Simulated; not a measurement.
**Angle-resolved view of monolayer SnO**

Aim: the bands that angle-resolved photoemission would see on monolayer SnO, and the vacuum level.

Method: DFT, r2SCAN, plane-wave PAW, default files, scalar-relativistic, in the first sound run; inputs show where later runs differ.

### 1. Set-up

It takes space group Pmn2_1 (No. 31, orthorhombic). Conventional cell: a = 3.355 Å, b = 5.674 Å, c = 4.222 Å, α = 90.00°, β = 90.00°, γ = 90.00°. Nearest to Sn lie 3 O at 2.15 to 2.16 Å. O has 3 Sn at 2.15 to 2.16 Å nearest. Farther neighbours and most contacts between anions are not listed.

### 2. The crystal that the slab is cut from

The crystal itself, as given and without relaxation, is the reference for what the surface changes.

input.yaml

```yaml
crystal:
  lattice:
    - [3.355005, 0.0, 0.0]
    - [0.0, 5.674104, 0.0]
    - [0.0, 0.0, 4.22197]
  atoms:
    - { symbol: Sn, position: [0.5, 0.768091, 0.013144] }
    - { symbol: Sn, position: [0.0, 0.231909, 0.513144] }
    - { symbol: O, position: [0.5, 0.10875, 0.236857] }
    - { symbol: O, position: [0.0, 0.89125, 0.736857] }
kpoints:
  mp_grid: { grid: [8, 6, 6] }
scf:
  occupations: { method: fermi_dirac, width: 0.02 }
  n_extra_bands: 12
hamiltonian:
  xc: r2scan
  pseudopotentials: { kind: paw }
output:
  forces: true
  stress: true
  efg: { contact_densities: true }
  dos:
    projected: true
    de: 0.05
    e_range: [-30, 12]
    nscf_kmesh: { grid: [12, 8, 10] }
```

Launch:

```bash
$ dft run input.yaml --threads 2 --pin off --max-ram 4096MiB --backend cpu --events-out ev --progress --plain --runs-dir out
```

Planned after this: relaxing the atoms; bands by layer; with spin–orbit coupling; A slab without images along the normal; other settings. Settings of the main run: cutoff 500 eV, 6×8×1 k-mesh, Fermi-Dirac occupations, smearing width 0.02 eV, photon energies (21.2, 60, 250, 1486.7, 5414.7) eV, gaussian fwhm 0.2 eV, lorentzian fwhm at zero 0.1 eV, lorentzian slope 0.05 eV per eV, sample temperature 77 K, light linear, analyser angle 10 deg from the beam (unpolarised) or the polarisation (linear), emission gaussian fwhm 0.2 eV, emission angle 30 deg from the normal, DOS method Gaussian, spectral half width 0.2 eV, supercell matrix ([1, 0, 0], [0, 1, 0], [0, 0, 1]), primitive lattice ([4.13774, 0.0, 0.0], [0.0, 3.317277, 0.0], [0.0, 0.0, 17.631752]) Å, paw.

**Question.** What will these runs give for the ionisation potential and electron affinity (Kohn–Sham)?

The valence top of monolayer SnO lies 5.70 eV below the vacuum and the lowest empty level 2.76 eV without spin–orbit coupling (5.69 and 2.84 eV with it). The gap on the path is indirect, from S to a point between Γ and Y; with spin–orbit coupling it is indirect, from S to a point between Γ and Y, 2.86 eV. The scalar-relativistic gap is 1.23 eV wider than in the crystal as given, the usual direction, since the bands that disperse along the stacking narrow in few sheets; relaxation of the sheet may add to it.

```
ionisation potential          : 5.70 eV
electron affinity (Kohn–Sham) : 2.76 eV
```

At 1486.7 eV the valence spectrum has its highest listed peaks within 13 eV at 0.2 eV (Sn 5s), 2.4 eV (mixed, Sn 5p leading), 3.9 eV (mixed, Sn 5p leading), 5.0 eV (Sn 5s) and 7.0 eV (Sn 5s), and the deeper Sn 4d line at 20.8 eV is higher still (without the spin–orbit splitting that a measurement shows). The shell named is the one with most of the intensity, cross sections included, not always the one with most states there. In the main run, from 1486.7 eV towards hard X-rays the Sn 5s share grows by 11 points, as its cross section falls more slowly with photon energy than those of the shells it gains on. With spin-orbit coupling on, the ionisation potential stays within 0.02 eV. With Coulomb interaction cut along the normal, the ionisation potential stays within 0.02 eV. The structure comes from a computed Materials Project entry, not from a measurement. Where the k-mesh misses a band edge that the path finds, ionisation potential and affinity are moved to the path's edges (steps: bands and soc). Semilocal functionals put filled localised shells such as Sn 4d too near the top of the filled states. The affinity uses the Kohn–Sham gap, which is too small, so the true affinity is lower and the true ionisation potential usually higher.

Measured cost of this study's runs, whether or not they are used above (SnO, 4 atoms), all on 2 threads of Arm Neoverse V2, shared host:

| run | level | k-mesh | cutoff | dense mesh | wall time |
| --- | --- | --- | --- | --- | --- |
| SCF, fields at the nuclei and DOS | r2SCAN | 8×6×6 | 500 eV | 12×8×10 | 53 s |
| cell relaxation | r2SCAN+D3(BJ) | 6×6×1 | 500 eV | – | 59 s |
| SCF, states at listed k-points, fields at the nuclei and DOS | r2SCAN | 6×8×1 | 500 eV | – | 38 s |
| SCF and bands | r2SCAN, spin-orbit | 6×8×1 | 500 eV | – | 4.1 min |
| SCF and DOS | r2SCAN | 6×8×1 | 500 eV | – | 28 s |
| SCF and DOS (altered settings) | r2SCAN | 6×8×1 | 300 eV | – | 7.1 s |

[Logs are printed without paths, hosts, clocks, repeated set-up lines and the standing remarks that a program may print on its own settings, such as how far it seeks lower states.]

[Hosts, paths, dates, database ids (printed as entryN), source tags and the programs' standing remarks are cut or masked in the printed files.]

[Maps of the electrostatic potential energy from the program leave out the sawtooth potential of an applied field or a dipole correction, so their vacuum need not be flat; work functions include it.]
